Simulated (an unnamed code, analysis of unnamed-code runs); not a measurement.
# AlCl3 (C2/m): the host for defect calculations, part 3 of 3

Before any defect goes in: AlCl3 (C2/m) at rest, and how it screens a charge.

unnamed code; plane-wave PAW DFT, LDA; relaxation of the host's cell and atoms (the session's first sound run).

So far. Step 3 (Dielectric tensors of the host): The principal values of the electronic dielectric tensor are 3.03, 3.40 and 3.40. The principal values of the static dielectric tensor are 3.66, 6.45 and 6.46.

**7. Defect free supercell relaxed from displaced atoms**

This step: plane-wave PAW DFT, LDA; relaxation of the defect-free supercell from random displacements, a test of the host's stability (unnamed code).

pristine.rattled/input.yaml reads:

```yaml
crystal:
  lattice:
    - [5.8450816226, -10.1164486714, -0.0046386181]
    - [5.8450816226, 10.1164486714, -0.0046386181]
    - [-3.7712880251, 0.0, 11.3698697657]
  atoms:
    - { symbol: Al, position: [0.4167045456, 0.0832954544, 0.0] }
    - { symbol: Al, position: [0.0832954544, 0.4167045456, 0.0] }
    - { symbol: Cl, position: [0.3904615195, 0.3904615195, 0.3833768999] }
    - { symbol: Cl, position: [0.1095384805, 0.1095384805, 0.1166231001] }
    - { symbol: Cl, position: [0.2873905962, 0.4646736608, 0.115606168] }
    - { symbol: Cl, position: [0.0353263392, 0.2126094038, 0.384393832] }
    - { symbol: Cl, position: [0.2126094038, 0.0353263392, 0.384393832] }
    - { symbol: Cl, position: [0.4646736608, 0.2873905962, 0.115606168] }
    - { symbol: Al, position: [0.4167045456, 0.0832954544, 0.5] }
    - { symbol: Al, position: [0.0832954544, 0.4167045456, 0.5] }
    - { symbol: Cl, position: [0.3904615195, 0.3904615195, 0.8833768999] }
    - { symbol: Cl, position: [0.1095384805, 0.1095384805, 0.6166231001] }
    - { symbol: Cl, position: [0.2873905962, 0.4646736608, 0.615606168] }
    - { symbol: Cl, position: [0.0353263392, 0.2126094038, 0.884393832] }
    - { symbol: Cl, position: [0.2126094038, 0.0353263392, 0.884393832] }
    - { symbol: Cl, position: [0.4646736608, 0.2873905962, 0.615606168] }
    - { symbol: Al, position: [0.4167045456, 0.5832954544, 0.0] }
    - { symbol: Al, position: [0.0832954544, 0.9167045456, 0.0] }
    - { symbol: Cl, position: [0.3904615195, 0.8904615195, 0.3833768999] }
    - { symbol: Cl, position: [0.1095384805, 0.6095384805, 0.1166231001] }
    - { symbol: Cl, position: [0.2873905962, 0.9646736608, 0.115606168] }
    - { symbol: Cl, position: [0.0353263392, 0.7126094038, 0.384393832] }
    - { symbol: Cl, position: [0.2126094038, 0.5353263392, 0.384393832] }
    - { symbol: Cl, position: [0.4646736608, 0.7873905962, 0.115606168] }
    - { symbol: Al, position: [0.4167045456, 0.5832954544, 0.5] }
    - { symbol: Al, position: [0.0832954544, 0.9167045456, 0.5] }
    - { symbol: Cl, position: [0.3904615195, 0.8904615195, 0.8833768999] }
    - { symbol: Cl, position: [0.1095384805, 0.6095384805, 0.6166231001] }
    - { symbol: Cl, position: [0.2873905962, 0.9646736608, 0.615606168] }
    - { symbol: Cl, position: [0.0353263392, 0.7126094038, 0.884393832] }
    - { symbol: Cl, position: [0.2126094038, 0.5353263392, 0.884393832] }
    - { symbol: Cl, position: [0.4646736608, 0.7873905962, 0.615606168] }
    - { symbol: Al, position: [0.9167045456, 0.0832954544, 0.0] }
    - { symbol: Al, position: [0.5832954544, 0.4167045456, 0.0] }
    - { symbol: Cl, position: [0.8904615195, 0.3904615195, 0.3833768999] }
    - { symbol: Cl, position: [0.6095384805, 0.1095384805, 0.1166231001] }
    - { symbol: Cl, position: [0.7873905962, 0.4646736608, 0.115606168] }
    - { symbol: Cl, position: [0.5353263392, 0.2126094038, 0.384393832] }
    - { symbol: Cl, position: [0.7126094038, 0.0353263392, 0.384393832] }
    - { symbol: Cl, position: [0.9646736608, 0.2873905962, 0.115606168] }
    - { symbol: Al, position: [0.9167045456, 0.0832954544, 0.5] }
    - { symbol: Al, position: [0.5832954544, 0.4167045456, 0.5] }
    - { symbol: Cl, position: [0.8904615195, 0.3904615195, 0.8833768999] }
    - { symbol: Cl, position: [0.6095384805, 0.1095384805, 0.6166231001] }
    - { symbol: Cl, position: [0.7873905962, 0.4646736608, 0.615606168] }
    - { symbol: Cl, position: [0.5353263392, 0.2126094038, 0.884393832] }
    - { symbol: Cl, position: [0.7126094038, 0.0353263392, 0.884393832] }
    - { symbol: Cl, position: [0.9646736608, 0.2873905962, 0.615606168] }
    - { symbol: Al, position: [0.9167045456, 0.5832954544, 0.0] }
    - { symbol: Al, position: [0.5832954544, 0.9167045456, 0.0] }
    - { symbol: Cl, position: [0.8904615195, 0.8904615195, 0.3833768999] }
    - { symbol: Cl, position: [0.6095384805, 0.6095384805, 0.1166231001] }
    - { symbol: Cl, position: [0.7873905962, 0.9646736608, 0.115606168] }
    - { symbol: Cl, position: [0.5353263392, 0.7126094038, 0.384393832] }
    - { symbol: Cl, position: [0.7126094038, 0.5353263392, 0.384393832] }
    - { symbol: Cl, position: [0.9646736608, 0.7873905962, 0.115606168] }
    - { symbol: Al, position: [0.9167045456, 0.5832954544, 0.5] }
    - { symbol: Al, position: [0.5832954544, 0.9167045456, 0.5] }
    - { symbol: Cl, position: [0.8904615195, 0.8904615195, 0.8833768999] }
    - { symbol: Cl, position: [0.6095384805, 0.6095384805, 0.6166231001] }
    - { symbol: Cl, position: [0.7873905962, 0.9646736608, 0.615606168] }
    - { symbol: Cl, position: [0.5353263392, 0.7126094038, 0.884393832] }
    - { symbol: Cl, position: [0.7126094038, 0.5353263392, 0.884393832] }
    - { symbol: Cl, position: [0.9646736608, 0.7873905962, 0.615606168] }
basis:
  ecutwfc: 420
  xc_grid: 2
hamiltonian:
  xc: lda
kpoints:
  mp_grid: { grid: [1, 1, 1] }
scf:
  occupations: { method: fermi_dirac, width: 0.01 }
  max_iter: 80
output:
  forces: true
relax:
  f_tol: 0.01
  max_steps: 120
  random_displacement: { amplitude: 0.08, seed: 57 }
checkpoint:
  write: "../pristine.rattled.run"
  compress: false
  write_wavefunctions: false
  write_every: 100000
```

The run is started by

```console
$ dft run input.yaml --threads 4 --pin off --max-ram 7536MiB --backend cpu --events-out ev --progress --plain --runs-dir out
```

Numbers of over 12 decimals in the logs are rounded to 6 here.

Output:

```text
[...]
Crystal: 64 atoms, lattice volume = 1344.280 Å³
Basis set: ecut = 420 eV, 26281 PW (Γ), exchange–correlation on 160×160×162 points (8 copies of the dense FFT grid, shifted against one another)
Bands: 256, of which v1, the nominal top of the filled ones, is band 192 counted from 1 (191 counted from 0)
Symmetry: 1 space group operations
k-points: 1
[...]
SCF iter   1: F=—  HF=-58418.904959 eV  |F-HF|=—  |Δ(HF+E_count)|=         —  Δρ=6.24e-3  dr2=4.60e-1  ethr=1.77e-3  ⟨swp⟩=7.0  Hψ=1181  notcnv=0  defer=43
[...]
SCF iter   6: F=-58418.759880 eV  HF=-58418.759881 eV  |F-HF|=5.06e-7  |Δ(HF+E_count)|=   5.29e-6  Δρ=8.86e-6  dr2=2.12e-6  ethr=6.51e-10  ⟨swp⟩=3.0  Hψ=799  notcnv=0
SCF 1 converged in 6 iterations: F = -58418.759880 eV  dr2 = 2.12e-6
[...]
relax step   1: F+E_penalty+E_count = -58418.75988000 eV  Δ(F+E_penalty+E_count) = +0.000e0 eV  max|allowed force component| = 1.574e0 eV/Å  Δτ_max = 0.0000 Å  (6 SCF iters, dr2 threshold 2.50e-6 eV, accepted)
[...]
relax step   2: F+E_penalty+E_count = -58419.78829547 eV  Δ(F+E_penalty+E_count) = -1.028e0 eV  max|allowed force component| = 1.029e0 eV/Å  Δτ_max = 0.1496 Å  (5 SCF iters, dr2 threshold 1.00e-4 eV, accepted)
relax step   3: F+E_penalty+E_count = -58420.32668586 eV  Δ(F+E_penalty+E_count) = -5.384e-1 eV  max|allowed force component| = 2.726e-2 eV/Å  Δτ_max = 0.1175 Å  (5 SCF iters, dr2 threshold 6.62e-5 eV, accepted)
relax step   4: F+E_penalty+E_count = -58420.32669163 eV  Δ(F+E_penalty+E_count) = -5.769e-6 eV  max|allowed force component| = 2.785e-2 eV/Å  Δτ_max = 0.0000 Å  (4 SCF iters, accepted)
SCF iter   1: F=—  HF=-58420.327235 eV  |F-HF|=—  |Δ(HF+E_count)|=         —  Δρ=4.29e-4  dr2=1.45e-3  ethr=7.33e-6  ⟨swp⟩=3.0  Hψ=511  notcnv=0  defer=55
[...]
SCF iter   5: F=-58420.327949 eV  HF=-58420.327949 eV  |F-HF|=1.53e-8  |Δ(HF+E_count)|=   4.03e-8  Δρ=1.35e-6  dr2=4.26e-8  ethr=2.60e-11  ⟨swp⟩=4.0  Hψ=788  notcnv=0
SCF 5 converged in 5 iterations: F = -58420.327949 eV  dr2 = 4.26e-8
relax step   5: F+E_penalty+E_count = -58420.32794901 eV  Δ(F+E_penalty+E_count) = -1.257e-3 eV  max|allowed force component| = 1.457e-3 eV/Å  Δτ_max = 0.0103 Å  (5 SCF iters, accepted)
SCF converged after 5 iterations
Free energy (F): -58420.327949 eV
[...]
Internal energy: -58420.327949 eV  (E = F + TS)
E sigma→0 (E₀):  -58420.327949 eV
Fermi energy:    5.034848 eV
[...]
--- Forces (eV/Å), atoms counted from 1 ---
  atom   1  Al    -0.00118027    -0.00066097    -0.00002683
  atom   2  Al    -0.00065089    -0.00088856     0.00027946
  atom   3  Cl     0.00090960     0.00032736     0.00016728
  atom   4  Cl    -0.00038957    -0.00056267     0.00055568
  atom   5  Cl    -0.00018921     0.00007169     0.00050379
  atom   6  Cl     0.00026130     0.00038180     0.00028477
  atom   7  Cl     0.00016203     0.00005887     0.00028291
  atom   8  Cl    -0.00055499    -0.00008991    -0.00026611
  atom   9  Al    -0.00039568    -0.00002670    -0.00100241
  atom  10  Al     0.00011959    -0.00065528    -0.00038982
  atom  11  Cl    -0.00081425    -0.00005389     0.00084098
  atom  12  Cl     0.00056276    -0.00047600     0.00082482
  atom  13  Cl     0.00099773    -0.00036702     0.00030435
  atom  14  Cl    -0.00005464    -0.00115365     0.00005877
  atom  15  Cl    -0.00025388     0.00003645    -0.00052188
  atom  16  Cl     0.00076176     0.00083309    -0.00018274
  atom  17  Al    -0.00111916     0.00022880    -0.00032493
  atom  18  Al    -0.00116291    -0.00004356     0.00076176
  atom  19  Cl     0.00082843     0.00078108    -0.00008597
  atom  20  Cl    -0.00061302     0.00014557    -0.00028743
  atom  21  Cl    -0.00030738    -0.00068179    -0.00065753
  atom  22  Cl     0.00009701    -0.00008716     0.00016837
  atom  23  Cl     0.00032118     0.00047213     0.00045503
  atom  24  Cl    -0.00026552    -0.00010804     0.00054228
  atom  25  Al     0.00054357     0.00116437    -0.00060068
  atom  26  Al    -0.00060187     0.00120820    -0.00106965
  atom  27  Cl    -0.00050702    -0.00026354    -0.00024584
  atom  28  Cl     0.00048451     0.00090513     0.00089012
  atom  29  Cl     0.00089773    -0.00016954     0.00001746
  atom  30  Cl    -0.00050444     0.00051537    -0.00093830
  atom  31  Cl    -0.00022072    -0.00045928     0.00039180
  atom  32  Cl     0.00045127     0.00064820    -0.00018015
  atom  33  Al     0.00048930    -0.00027764     0.00104633
  atom  34  Al     0.00020992     0.00037094     0.00019499
  atom  35  Cl    -0.00022549    -0.00037698     0.00039561
  atom  36  Cl    -0.00013746     0.00021967     0.00002314
  atom  37  Cl    -0.00031499    -0.00056283    -0.00081383
  atom  38  Cl     0.00025678     0.00026330    -0.00023081
  atom  39  Cl     0.00070215    -0.00005037    -0.00004562
  atom  40  Cl    -0.00015840    -0.00025520    -0.00041066
[...]
atom  53  Cl    -0.00039442    -0.00012934     0.00005721
  atom  54  Cl     0.00030274     0.00041186     0.00036806
  atom  55  Cl     0.00035315    -0.00009232     0.00040357
  atom  56  Cl    -0.00016904    -0.00015269    -0.00050695
  atom  57  Al     0.00043368    -0.00022293     0.00077696
  atom  58  Al     0.00096301     0.00053190    -0.00122576
  atom  59  Cl    -0.00019715    -0.00033261    -0.00056614
  atom  60  Cl     0.00083654     0.00002146     0.00145625
  atom  61  Cl     0.00056263     0.00065440     0.00009426
  atom  62  Cl    -0.00068826    -0.00007698     0.00071301
  atom  63  Cl    -0.00105928    -0.00003929    -0.00050742
  atom  64  Cl     0.00033749     0.00024459     0.00022028
  max |Σ_I F_I| component: 6.93e-5 eV/Å
--- Relaxed structure (5 steps of the walk, 5 accepted, 0 SCFs on fresh bases) ---
  F+E_penalty+E_count = -58420.32794901 eV   max|allowed force component| = 1.457e-3 eV/Å
  atoms:
    - { symbol: Al, position: [0.417272, 0.083912, 0.000627] }
    - { symbol: Al, position: [0.083740, 0.417275, 0.000576] }
    - { symbol: Cl, position: [0.390488, 0.390010, 0.383900] }
    - { symbol: Cl, position: [0.109778, 0.109896, 0.117251] }
    - { symbol: Cl, position: [0.287829, 0.465287, 0.116063] }
    - { symbol: Cl, position: [0.034920, 0.212031, 0.384939] }
    - { symbol: Cl, position: [0.212557, 0.034695, 0.385050] }
    - { symbol: Cl, position: [0.465349, 0.287991, 0.116178] }
    - { symbol: Al, position: [0.416611, 0.082698, 0.500633] }
    - { symbol: Al, position: [0.083023, 0.416118, 0.500508] }
    - { symbol: Cl, position: [0.391254, 0.391284, 0.883838] }
    - { symbol: Cl, position: [0.109110, 0.108769, 0.617223] }
    - { symbol: Cl, position: [0.287091, 0.464147, 0.616097] }
    - { symbol: Cl, position: [0.035572, 0.213155, 0.884959] }
    - { symbol: Cl, position: [0.213163, 0.035802, 0.885047] }
    - { symbol: Cl, position: [0.464742, 0.286800, 0.616216] }
    - { symbol: Al, position: [0.417197, 0.583817, 0.000512] }
    - { symbol: Al, position: [0.083814, 0.917345, 0.000617] }
    - { symbol: Cl, position: [0.390489, 0.890074, 0.383944] }
    - { symbol: Cl, position: [0.109850, 0.609861, 0.117321] }
    - { symbol: Cl, position: [0.287908, 0.965491, 0.116226] }
    - { symbol: Cl, position: [0.035047, 0.712132, 0.384983] }
    - { symbol: Cl, position: [0.212455, 0.534544, 0.384944] }
    - { symbol: Cl, position: [0.465218, 0.787867, 0.116087] }
    - { symbol: Al, position: [0.416498, 0.582585, 0.500544] }
    - { symbol: Al, position: [0.083142, 0.916210, 0.500582] }
    - { symbol: Cl, position: [0.391181, 0.891315, 0.883914] }
    - { symbol: Cl, position: [0.109125, 0.608719, 0.617172] }
    - { symbol: Cl, position: [0.287192, 0.964271, 0.616194] }
    - { symbol: Cl, position: [0.035794, 0.713244, 0.885116] }
    - { symbol: Cl, position: [0.213064, 0.535683, 0.884954] }
    - { symbol: Cl, position: [0.464612, 0.786698, 0.616148] }
    - { symbol: Al, position: [0.917174, 0.083796, 0.000551] }
    - { symbol: Al, position: [0.583810, 0.417352, 0.000593] }
    - { symbol: Cl, position: [0.890495, 0.390162, 0.383811] }
    - { symbol: Cl, position: [0.609818, 0.109867, 0.117285] }
    - { symbol: Cl, position: [0.787876, 0.465458, 0.116233] }
    - { symbol: Cl, position: [0.535113, 0.212076, 0.385071] }
    - { symbol: Cl, position: [0.712391, 0.034528, 0.385000] }
    - { symbol: Cl, position: [0.965274, 0.287884, 0.116148] }
    - { symbol: Al, position: [0.916507, 0.082657, 0.500543] }
    - { symbol: Al, position: [0.583124, 0.416143, 0.500600] }
    - { symbol: Cl, position: [0.891172, 0.391284, 0.883974] }
    - { symbol: Cl, position: [0.609126, 0.108647, 0.617303] }
    - { symbol: Cl, position: [0.787261, 0.464324, 0.616159] }
    - { symbol: Cl, position: [0.535750, 0.213253, 0.885057] }
    - { symbol: Cl, position: [0.713099, 0.035729, 0.884989] }
    - { symbol: Cl, position: [0.964541, 0.286758, 0.616077] }
    - { symbol: Al, position: [0.917288, 0.583898, 0.000677] }
    - { symbol: Al, position: [0.583718, 0.917282, 0.000555] }
    - { symbol: Cl, position: [0.890543, 0.890131, 0.383857] }
    - { symbol: Cl, position: [0.609795, 0.609924, 0.117221] }
    - { symbol: Cl, position: [0.787790, 0.965310, 0.116107] }
    - { symbol: Cl, position: [0.534978, 0.711993, 0.384987] }
    - { symbol: Cl, position: [0.712445, 0.534637, 0.385000] }
    - { symbol: Cl, position: [0.965385, 0.787982, 0.116230] }
    - { symbol: Al, position: [0.916553, 0.582731, 0.500521] }
    - { symbol: Al, position: [0.583061, 0.916059, 0.500599] }
    - { symbol: Cl, position: [0.891202, 0.891229, 0.883919] }
    - { symbol: Cl, position: [0.609073, 0.608672, 0.617239] }
    - { symbol: Cl, position: [0.787186, 0.964165, 0.616128] }
    - { symbol: Cl, position: [0.535608, 0.713188, 0.884934] }
    - { symbol: Cl, position: [0.713225, 0.535840, 0.885067] }
    - { symbol: Cl, position: [0.964663, 0.786825, 0.616126] }
```

Elapsed: 12 s, on 4 threads of Intel Xeon Platinum 8488C (Sapphire Rapids), shared host; peak memory 1.3 GiB; 46 s of CPU time.

Relaxation path:

| step | energy less that of the first step (eV) | largest force component (eV/Å) |
| --- | --- | --- |
| 1 | 0.0000 | 1.5740 |
| 2 | -1.0284 | 1.0290 |
| 3 | -1.5668 | 0.0273 |
| 4 | -1.5668 | 0.0279 |
| 5 | -1.5681 | 0.0015 |

The relaxation ends 25 meV an atom lower than the displaced start, with a largest force component of 0.0015 eV/Å.

**8. Outcome**

| Quantity | Value |
| --- | --- |
| primitive cell vectors, lengths | 5.842, 5.842, 5.990 Å |
| electronic dielectric constant | principal values (3.03, 3.40, 3.40) |
| static dielectric constant | principal values (3.66, 6.45, 6.46) |
| gap on the k-mesh of the response run (PBEsol) | 5.18 eV |
| supercell relaxed in its symmetry less the displaced and relaxed one | 0.000 eV |
| energy an atom at the zone centre alone less that on the dense mesh | 0.005 eV |

What this shows: Step 7: The energy fell by 1.568 eV from the randomly displaced start; against the sites as typed, Cl44 ends farthest off, by 0.01 Å, once the mean shift is taken out. The displaced cell ends within 0.01 eV of the symmetric one relaxed in its symmetry, so no lower structure shows in this supercell. The k-mesh can miss the band edges, so this gap is an upper bound at this level. All at zero temperature.

[Logs are printed without paths, hosts, clocks, repeated set-up lines and the standing remarks that a program may print on its own settings, such as how far it seeks lower states.]

[Hosts, paths, dates, database ids (printed as entryN), source tags and the programs' standing remarks are cut or masked in the printed files.]

[Runs of the host that timed out are not shown.]

[For some hosts the program warned that the k-mesh of the response run may be too coarse for force constants and the static dielectric constant; such warnings are not always shown.]
